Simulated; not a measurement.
# Magnetic state of CrNiAs from several starts

A self-consistent run ends on one state, which hangs on the start. Several orders of CrNiAs are therefore started and their energies compared.

Method: PBE; plane-wave spin-polarised DFT, collinear, PAW, self-consistent single point; PAW set soft_1.

**1. Starting point**

The structure is hexagonal, space group P-62m (No. 189). The conventional cell has a = 6.102 Å, b = 6.102 Å, c = 3.654 Å, α = 90.00°, β = 90.00°, γ = 120.00°. Cr has 5 As at 2.58 to 2.61 Å and 2 Ni at 2.68 Å nearest. Nearest to Ni lie 4 As at 2.32 to 2.39 Å and 2 Ni at 2.66 Å and 2 Cr at 2.68 Å. Nearest to As lie 6 Ni at 2.39 Å and 3 Cr at 2.61 Å. Nearest to As lie 3 Ni at 2.32 Å and 6 Cr at 2.58 Å. Farther neighbours are not listed.

**2. Run 1 (ferro ++++++)**

The density is converged from the given moments; the state reached depends on that start.

All moments start parallel, the simplest order.

The input, input.yaml:

```yaml
crystal:
  lattice:
    - [6.102, 0.0, 0.0]
    - [-3.051, 5.2844870139, 0.0]
    - [0.0, 0.0, 3.654]
  atoms:
    - { symbol: Cr, position: [0.5729, 0.0, 0.5], spin: 2.5 }
    - { symbol: Cr, position: [0.4271, 0.4271, 0.5], spin: 2.5 }
    - { symbol: Cr, position: [0.0, 0.5729, 0.5], spin: 2.5 }
    - { symbol: Ni, position: [0.2515, 0.0, 0.0], spin: 1.0 }
    - { symbol: Ni, position: [0.7485, 0.7485, 0.0], spin: 1.0 }
    - { symbol: Ni, position: [0.0, 0.2515, 0.0], spin: 1.0 }
    - { symbol: As, position: [0.0, 0.0, 0.5] }
    - { symbol: As, position: [0.3333333333, 0.6666666667, 0.0] }
    - { symbol: As, position: [0.6666666667, 0.3333333333, 0.0] }
magnetization:
  spin_polarized: true
kpoints:
  mp_grid: { grid: [8, 8, 8] }
hamiltonian:
  xc: pbe
  pseudopotentials: { kind: paw, paw: { folder: soft_1 } }
scf:
  occupations: { method: fermi_dirac, width: 0.05 }
  lower_state_search: "off"
checkpoint:
  write: ground.run
  compress: false
  write_wavefunctions: false
  write_every: 100000
```

Command:

```console
$ dft run input.yaml --threads 4 --pin off --max-ram 15360MiB --backend cpu --events-out ev --progress --plain --runs-dir out
```

Numbers of over 12 decimals in the logs are rounded to 6 here.

Output:

```text
Engine: dft, aarch64-unknown-linux-gnu
Pseudopotentials: kind: paw
Pseudopotential: Cr, paw, valence charge 14, recommended cutoff 420 eV (normal), soft_1/Cr.paw
Pseudopotential: Ni, paw, valence charge 18, recommended cutoff 420 eV (normal), soft_1/Ni.paw
Pseudopotential: As, paw, valence charge 15, recommended cutoff 420 eV (normal), soft_1/As.paw
Functional definition: PBE
  parameter kappa = 0.804
  parameter beta = 0.066725
  exchange = pbe_x(kappa = kappa, mu = beta*pi^2/3)
  correlation = pbe_c(beta = beta)
Crystal: 9 atoms, lattice volume = 117.827 Å³
Basis set: ecut = 420 eV, 2275 PW (Γ)
Bands: 91, of which v1, the nominal top of the filled ones, is band 71 counted from 1 (70 counted from 0)
Symmetry: 12 space group operations
Space group: P-62m (ITA 189), of the structure as read, at distance tolerance 4.9e-5 Å
Magnetic group: BNS 189.221 (UNI 1451), of the structure as read, at distance tolerance 4.9e-5 Å
k-points: 50 of 512 (time reversal used)
Non-local potential: Cr, projectors of the file, l = 0: 3, l = 1: 2, l = 2: 3, l = 3: 1
Non-local potential: Ni, projectors of the file, l = 0: 3, l = 1: 2, l = 2: 3, l = 3: 1
Non-local potential: As, projectors of the file, l = 0: 2, l = 1: 2, l = 2: 3, l = 3: 1
PAW form: soft (Blöchl's): semilocal exchange-correlation on the pseudo side does not see the compensation charge
PAW one-centre angular grid: Cr, 590 points (default); XC on 64 Gauss nodes
PAW one-centre angular grid: Ni, 590 points (default); XC on 64 Gauss nodes
PAW one-centre angular grid: As, 590 points (default); XC on 64 Gauss nodes
Initial density: superposition of atomic densities (chi_scale 0.1, normalization cell)
Starting moments: Σ|m| = 10.5 μB on 6 of 9 sites
Initial wavefunctions: pseudopotential atomic-orbital guess
Functional: x = pbe(κ = 0.804, μ = 0.219515), c = pbe(β = 0.066725)
SCF iter   1: F=—  HF=-42235.385948 eV  |F-HF|=—  |Δ(HF+E_count)|=         —  Δρ=1.90e-1 (↑1.90e-1 ↓1.71e-1)  dr2=1.34e2  dr2_m=1.05e1  M=4.482 μB ∫|m|=4.849 μB  β_m=0.30  ethr=3.10e-3  ⟨swp⟩=5.7  Hψ=30193  notcnv=0  defer=10
preconditioner: auto → Kerker (q_TF=auto, 2.811 Å⁻¹)  [metal: Δε(μ)=0.004 eV  Ē_g=9.205 eV  σ=0.050 eV  W_gap=0.02  n_scr=44 (ndim 8)  ℏωp=27.2 eV  f_vac=0.000  D(μ)=7.46/eV (n_scr^D=68)]
spin=Collinear: Kerker preconditioning applied to the charge; magnetization (m = ρ↑ − ρ↓) channel mixes plain (no charge-response kernel on spin).
SCF iter   2: F=—  HF=-42224.811490 eV  |F-HF|=—  |Δ(HF+E_count)|=    1.06e1  Δρ=1.24e-1 (↑1.24e-1 ↓8.56e-2)  dr2=3.10e1  dr2_m=7.55e-1  M=8.661 μB ∫|m|=9.199 μB  β_m=0.30  ethr=3.10e-3  ⟨swp⟩=4.0  Hψ=20881  notcnv=0  defer=852
SCF iter   3: F=—  HF=-42223.477312 eV  |F-HF|=—  |Δ(HF+E_count)|=    1.33e0  Δρ=7.71e-2 (↑3.38e-2 ↓7.71e-2)  dr2=1.57e1  dr2_m=1.38e0  M=7.115 μB ∫|m|=7.737 μB  β_m=0.30  ethr=3.10e-3  ⟨swp⟩=3.0  Hψ=19794  notcnv=0  defer=818
SCF iter   4: F=—  HF=-42222.347190 eV  |F-HF|=—  |Δ(HF+E_count)|=    1.13e0  Δρ=3.20e-2 (↑3.20e-2 ↓2.44e-2)  dr2=6.14e-1  dr2_m=6.80e-1  M=7.865 μB ∫|m|=8.597 μB  β_m=0.30  ethr=3.10e-3  ⟨swp⟩=2.0  Hψ=11487  notcnv=0  defer=842
SCF iter   5: F=—  HF=-42222.288661 eV  |F-HF|=—  |Δ(HF+E_count)|=   5.85e-2  Δρ=2.41e-2 (↑2.41e-2 ↓1.52e-2)  dr2=9.87e-2  dr2_m=4.11e-1  M=7.975 μB ∫|m|=8.745 μB  β_m=0.30  ethr=4.35e-4  ⟨swp⟩=3.0  Hψ=18305  notcnv=0  defer=861
SCF iter   6: F=—  HF=-42222.362376 eV  |F-HF|=—  |Δ(HF+E_count)|=   7.37e-2  Δρ=2.66e-2 (↑2.66e-2 ↓8.89e-3)  dr2=4.07e-1  dr2_m=3.26e-1  M=8.127 μB ∫|m|=8.937 μB  β_m=0.30  ethr=7.00e-5  ⟨swp⟩=2.3  Hψ=12424  notcnv=0  defer=865
SCF iter   7: F=—  HF=-42222.417772 eV  |F-HF|=—  |Δ(HF+E_count)|=   5.54e-2  Δρ=2.80e-2 (↑3.64e-3 ↓2.80e-2)  dr2=8.89e-1  dr2_m=2.22e-1  M=8.049 μB ∫|m|=8.868 μB  β_m=0.30  ethr=7.00e-5  ⟨swp⟩=2.5  Hψ=14408  notcnv=0  defer=865
SCF iter   8: F=—  HF=-42222.416523 eV  |F-HF|=—  |Δ(HF+E_count)|=   1.25e-3  Δρ=1.63e-2 (↑9.59e-3 ↓1.63e-2)  dr2=5.56e-2  dr2_m=1.79e-1  M=8.182 μB ∫|m|=9.038 μB  β_m=0.30  ethr=7.00e-5  ⟨swp⟩=2.1  Hψ=12200  notcnv=0  defer=865
SCF iter   9: F=—  HF=-42222.447532 eV  |F-HF|=—  |Δ(HF+E_count)|=   3.10e-2  Δρ=1.46e-2 (↑7.96e-3 ↓1.46e-2)  dr2=5.87e-2  dr2_m=1.35e-1  M=8.242 μB ∫|m|=9.120 μB  β_m=0.30  ethr=3.95e-5  ⟨swp⟩=1.2  Hψ=8730  notcnv=0  defer=862
SCF iter  10: F=—  HF=-42222.467618 eV  |F-HF|=—  |Δ(HF+E_count)|=   2.01e-2  Δρ=1.20e-2 (↑7.35e-3 ↓1.20e-2)  dr2=3.16e-2  dr2_m=9.99e-2  M=8.294 μB ∫|m|=9.190 μB  β_m=0.30  ethr=3.95e-5  ⟨swp⟩=1.5  Hψ=8378  notcnv=0  defer=862
[...]
spin-set hold released at iteration 10 (site moments contracting): the magnetisation degrees of freedom join the quasi-Newton model from the next iteration; the mixer history was flushed
SCF iter  11: F=—  HF=-42222.481642 eV  |F-HF|=—  |Δ(HF+E_count)|=   1.40e-2  Δρ=1.03e-2 (↑1.03e-2 ↓7.20e-3)  dr2=9.60e-3  dr2_m=8.20e-2  M=8.369 μB ∫|m|=9.283 μB  β_m=0.65  ethr=2.24e-5  ⟨swp⟩=2.0  Hψ=10168  notcnv=0  defer=862
SCF iter  12: F=—  HF=-42222.514511 eV  |F-HF|=—  |Δ(HF+E_count)|=   3.29e-2  Δρ=1.24e-2 (↑2.82e-3 ↓1.24e-2)  dr2=2.18e-1  dr2_m=3.07e-2  M=8.403 μB ∫|m|=9.345 μB  β_m=0.50  ethr=6.81e-6  ⟨swp⟩=2.0  Hψ=16465  notcnv=0  defer=862
SCF iter  13: F=—  HF=-42222.519906 eV  |F-HF|=—  |Δ(HF+E_count)|=   5.40e-3  Δρ=5.51e-3 (↑5.51e-3 ↓2.61e-3)  dr2=4.35e-2  dr2_m=6.12e-3  M=8.594 μB ∫|m|=9.572 μB  β_m=0.62  ethr=6.81e-6  ⟨swp⟩=2.2  Hψ=16729  notcnv=0  defer=859
SCF iter  14: F=—  HF=-42222.519971 eV  |F-HF|=—  |Δ(HF+E_count)|=   6.53e-5  Δρ=2.65e-3 (↑2.65e-3 ↓1.22e-3)  dr2=1.34e-2  dr2_m=1.16e-3  M=8.655 μB ∫|m|=9.653 μB  β_m=0.73  ethr=6.81e-6  ⟨swp⟩=2.1  Hψ=12682  notcnv=0  defer=849
SCF iter  15: F=—  HF=-42222.519331 eV  |F-HF|=—  |Δ(HF+E_count)|=   6.40e-4  Δρ=2.15e-4 (↑2.15e-4 ↓1.66e-4)  dr2=2.17e-4  dr2_m=9.13e-6  M=8.660 μB ∫|m|=9.661 μB  β_m=0.81  ethr=6.81e-6  ⟨swp⟩=1.7  Hψ=9416  notcnv=0  defer=863
SCF iter  16: F=—  HF=-42222.519367 eV  |F-HF|=—  |Δ(HF+E_count)|=   3.61e-5  Δρ=4.14e-4 (↑4.14e-4 ↓3.52e-4)  dr2=6.73e-4  dr2_m=1.12e-5  M=8.659 μB ∫|m|=9.660 μB  β_m=0.81  ethr=1.54e-7  ⟨swp⟩=2.0  Hψ=10373  notcnv=0  defer=863
SCF iter  17: F=—  HF=-42222.519335 eV  |F-HF|=—  |Δ(HF+E_count)|=   3.23e-5  Δρ=7.61e-5 (↑6.70e-5 ↓7.61e-5)  dr2=2.68e-5  dr2_m=2.35e-7  M=8.661 μB ∫|m|=9.662 μB  β_m=0.61  ethr=1.54e-7  ⟨swp⟩=1.5  Hψ=8407  notcnv=0  defer=863
SCF iter  18: F=—  HF=-42222.519331 eV  |F-HF|=—  |Δ(HF+E_count)|=   4.31e-6  Δρ=2.74e-5 (↑2.74e-5 ↓1.85e-5)  dr2=1.51e-6  dr2_m=5.29e-8  M=8.662 μB ∫|m|=9.663 μB  β_m=0.80  ethr=1.90e-8  ⟨swp⟩=2.1  Hψ=11224  notcnv=0  defer=863
SCF iter  19: F=—  HF=-42222.519331 eV  |F-HF|=—  |Δ(HF+E_count)|=   1.79e-7  Δρ=8.38e-6 (↑8.24e-6 ↓8.38e-6)  dr2=1.71e-7  dr2_m=1.40e-8  M=8.662 μB ∫|m|=9.663 μB  β_m=0.87  ethr=1.07e-9  ⟨swp⟩=1.5  Hψ=8625  notcnv=0  defer=863
SCF iter  20: F=-42222.519331 eV  HF=-42222.519331 eV  |F-HF|=4.11e-8  |Δ(HF+E_count)|=   2.07e-8  Δρ=3.19e-6 (↑3.19e-6 ↓3.15e-6)  dr2=4.57e-8  dr2_m=1.28e-10  M=8.662 μB ∫|m|=9.663 μB  ethr=7.09e-11  ⟨swp⟩=3.0  Hψ=23302  notcnv=0
SCF 1 converged in 20 iterations: F = -42222.519331 eV  dr2 = 4.57e-8
  greatest PAW one-centre occupation: 1.001 electrons in one spin orbital (limit 2), on the Ni atom at site 4 (counted from 0), in its partial waves of l = 1
SCF converged after 20 iterations
Magnetization: 8.6618 μB (74.8309 up, 66.1691 down)
Absolute magnetization: 9.7373 μB (∫|ρ↑−ρ↓|, with the PAW one-centre terms)
Spin contamination: 0.4989 ħ² per cell (⟨S²⟩ above its minimum at these occupations)
Per-site moments (μB) at R_I (Å): [(2.741614, 1.062832), (2.741614, 1.062832), (2.741614, 1.062832), (0.030613, 0.958756), (0.030613, 0.958756), (0.030613, 0.958756), (-0.069302, 0.984233), (-0.085806, 0.958756), (-0.085806, 0.958756)]
Free energy (F): -42222.519331 eV
Harris-Foulkes:  -42222.519331 eV  (|F-HF|=4.11e-8)
Internal energy: -42222.474399 eV  (E = F + TS)
E sigma→0 (E₀):  -42222.496865 eV
Entropy (-TS):   -0.044932 eV (-4.992 meV/atom)
Fermi energy:    17.063760 eV
--- Per-component energies (eV) ---
  E_band       = -1884.900489
  E_kinetic    = 2235.996952
  E_local      = -17712.203255  (includes V_loc(G=0)·N_el)
  E_nonlocal   = -1384.463684
  E_hartree    = 9531.363533
  E_xc         = -900.029098
  E_vxc        = -1104.466655  (∫ρ·V_xc dr)
  E_paw        = -14691.049294  (= ΣΔE_a)
  E_vpaw       = -2982.474795  (= ΣTr[D̂ρ^β])
  E_aug_tail   = 0.005483  (compensation charges beyond the density's cutoff)
  E_ewald      = -19302.095037
  E_smearing   = -0.044932  (= −TS)
  E_closure    = -0.000000  (closes the sum)
  Σ components = -42222.519331   (vs F -42222.519331, Δ=0.00e0)
```

It took 61 s on 4 threads of Arm Neoverse V1, shared host; peak memory 1 GiB; 3.9 min of CPU time.

Site moment by atom:

```
atom  site moment (μB)
 Cr1              2.74
 Cr2              2.74
 Cr3              2.74
 Ni4              0.03
 Ni5              0.03
 Ni6              0.03
 As7             -0.07
 As8             -0.09
 As9             -0.09
```

The run ends ferromagnetic, with moments up to 2.74 μB; some typed moments fell under 0.15 μB.

**3. Order 2, typed as ferri ++++−−**

Opposed moments come next; the k mesh has the same density, so that energies compare.

input.yaml: that of step 2 with these lines changed.

```diff
@@ -10,4 +10,4 @@
     - { symbol: Ni, position: [0.2515, 0.0, 0.0], spin: 1.0 }
-    - { symbol: Ni, position: [0.7485, 0.7485, 0.0], spin: 1.0 }
-    - { symbol: Ni, position: [0.0, 0.2515, 0.0], spin: 1.0 }
+    - { symbol: Ni, position: [0.7485, 0.7485, 0.0], spin: -1.0 }
+    - { symbol: Ni, position: [0.0, 0.2515, 0.0], spin: -1.0 }
     - { symbol: As, position: [0.0, 0.0, 0.5] }
```

Output:

```text
[...]
Crystal: 9 atoms, lattice volume = 117.827 Å³
Basis set: ecut = 420 eV, 2275 PW (Γ)
Bands: 91, of which v1, the nominal top of the filled ones, is band 71 counted from 1 (70 counted from 0)
Symmetry: 4 space group operations
[...]
k-points: 105 of 512 (time reversal used)
[...]
Starting moments: Σ|m| = 10.5 μB on 6 of 9 sites
[...]
SCF iter   1: F=—  HF=-42235.377553 eV  |F-HF|=—  |Δ(HF+E_count)|=         —  Δρ=2.35e-1 (↑2.35e-1 ↓1.09e-1)  dr2=1.35e2  dr2_m=1.12e1  M=3.934 μB ∫|m|=4.591 μB  β_m=0.30  ethr=3.10e-3  ⟨swp⟩=5.7  Hψ=63995  notcnv=0  defer=15
[...]
SCF iter  24: F=-42222.519331 eV  HF=-42222.519331 eV  |F-HF|=8.87e-9  |Δ(HF+E_count)|=   3.70e-9  Δρ=1.64e-6 (↑1.48e-6 ↓1.64e-6)  dr2=9.47e-9  dr2_m=2.27e-10  M=8.662 μB ∫|m|=9.663 μB  ethr=2.52e-11  ⟨swp⟩=2.0  Hψ=42062  notcnv=0
SCF 1 converged in 24 iterations: F = -42222.519331 eV  dr2 = 9.47e-9
[...]
SCF converged after 24 iterations
an eigenvalue changed by more than its tolerance at an iteration that met the thresholds in force, so the SCF went on 1 time: the last check found none over its tolerance
Magnetization: 8.6618 μB (74.8309 up, 66.1691 down)
Absolute magnetization: 9.7373 μB (∫|ρ↑−ρ↓|, with the PAW one-centre terms)
[...]
Per-site moments (μB) at R_I (Å): [(2.741622, 1.062832), (2.741621, 1.062832), (2.741621, 1.062832), (0.030611, 0.958756), (0.030615, 0.958756), (0.030615, 0.958756), (-0.069301, 0.984233), (-0.085805, 0.958756), (-0.085805, 0.958756)]
Free energy (F): -42222.519331 eV
[...]
Internal energy: -42222.474399 eV  (E = F + TS)
E sigma→0 (E₀):  -42222.496865 eV
Entropy (-TS):   -0.044932 eV (-4.992 meV/atom)
Fermi energy:    17.063760 eV
[...]
```

The job ended after 2.7 min (4 threads; peak memory 1.6 GiB; 11 min of CPU time).

Site moment by atom:

```
atom  site moment (μB)
 Cr1              2.74
 Cr2              2.74
 Cr3              2.74
 Ni4              0.03
 Ni5              0.03
 Ni6              0.03
 As7             -0.07
 As8             -0.09
 As9             -0.09
```

The run ends ferromagnetic, with moments up to 2.74 μB; some typed moments fell under 0.15 μB.

**4. Order 3, typed as ferri ++−+−−**

The density is converged from the given moments; the state reached depends on that start.

input.yaml: that of step 3 with these lines changed.

```diff
@@ -8,3 +8,3 @@
     - { symbol: Cr, position: [0.4271, 0.4271, 0.5], spin: 2.5 }
-    - { symbol: Cr, position: [0.0, 0.5729, 0.5], spin: 2.5 }
+    - { symbol: Cr, position: [0.0, 0.5729, 0.5], spin: -2.5 }
     - { symbol: Ni, position: [0.2515, 0.0, 0.0], spin: 1.0 }
```

Output:

```text
[...]
Crystal: 9 atoms, lattice volume = 117.827 Å³
Basis set: ecut = 420 eV, 2275 PW (Γ)
Bands: 91, of which v1, the nominal top of the filled ones, is band 71 counted from 1 (70 counted from 0)
Symmetry: 2 space group operations
[...]
k-points: 170 of 512 (time reversal used)
[...]
Starting moments: Σ|m| = 10.5 μB on 6 of 9 sites
[...]
Per-site moments (μB) at R_I (Å): [(2.548221, 1.062832), (2.548223, 1.062832), (-2.566507, 1.062832), (0.031067, 0.958756), (0.031064, 0.958756), (0.025416, 0.958756), (-0.032204, 0.984233), (-0.029318, 0.958756), (-0.029318, 0.958756)]
Free energy (F): -42222.429344 eV
[...]
Internal energy: -42222.359879 eV  (E = F + TS)
E sigma→0 (E₀):  -42222.394612 eV
Entropy (-TS):   -0.069465 eV (-7.718 meV/atom)
Fermi energy:    17.030471 eV
[...]
[key lines of the parts left out:]
SCF converged after 35 iterations
Magnetization: 2.6775 μB (71.8388 up, 69.1612 down)
```

Run time: 6.1 min. Hardware: 4 threads; peak memory 2.4 GiB.

Site moment by atom:

```
atom  site moment (μB)
 Cr1              2.55
 Cr2              2.55
 Cr3             -2.57
 Ni4              0.03
 Ni5              0.03
 Ni6              0.03
 As7             -0.03
 As8             -0.03
 As9             -0.03
```

The run ends ferrimagnetic, with moments up to 2.57 μB; some typed moments fell under 0.15 μB, 10.00 meV an atom above the first run in free energy.

**5. Run 4 (ferri ++−++−)**

input.yaml: that of step 4 with these lines changed.

```diff
@@ -10,3 +10,3 @@
     - { symbol: Ni, position: [0.2515, 0.0, 0.0], spin: 1.0 }
-    - { symbol: Ni, position: [0.7485, 0.7485, 0.0], spin: -1.0 }
+    - { symbol: Ni, position: [0.7485, 0.7485, 0.0], spin: 1.0 }
     - { symbol: Ni, position: [0.0, 0.2515, 0.0], spin: -1.0 }
```

Output:

```text
[...]
Crystal: 9 atoms, lattice volume = 117.827 Å³
Basis set: ecut = 420 eV, 2275 PW (Γ)
Bands: 91, of which v1, the nominal top of the filled ones, is band 71 counted from 1 (70 counted from 0)
Symmetry: 4 space group operations
[...]
k-points: 105 of 512 (time reversal used)
[...]
Starting moments: Σ|m| = 10.5 μB on 6 of 9 sites
[...]
Per-site moments (μB) at R_I (Å): [(2.548214, 1.062832), (2.548214, 1.062832), (-2.566500, 1.062832), (0.031070, 0.958756), (0.031070, 0.958756), (0.025418, 0.958756), (-0.032204, 0.984233), (-0.029317, 0.958756), (-0.029317, 0.958756)]
Free energy (F): -42222.429344 eV
[...]
Internal energy: -42222.359879 eV  (E = F + TS)
E sigma→0 (E₀):  -42222.394612 eV
Entropy (-TS):   -0.069465 eV (-7.718 meV/atom)
Fermi energy:    17.030473 eV
[...]
[key lines of the parts left out:]
SCF converged after 28 iterations
Magnetization: 2.6775 μB (71.8388 up, 69.1612 down)
```

Elapsed: 3.2 min, on 4 threads; peak memory 1.7 GiB.

The run ends ferrimagnetic, with moments up to 2.57 μB; some typed moments fell under 0.15 μB, 10.00 meV an atom above the first run in free energy.

(Part 1 of 2 ends here.)

[Logs and program files are shortened in this print: banners, set-up blocks, solver, clock and traceback lines can be left out without a mark of their own.]

[Logs are printed without paths, hosts, clocks, repeated set-up lines and the standing remarks that a program may print on its own settings, such as how far it seeks lower states.]

[Hosts, paths, dates, database ids (printed as entryN), source tags and the programs' standing remarks are cut or masked in the printed files.]

[Where a cell is said to come from a database of computed structures, the database is the Materials Project.]
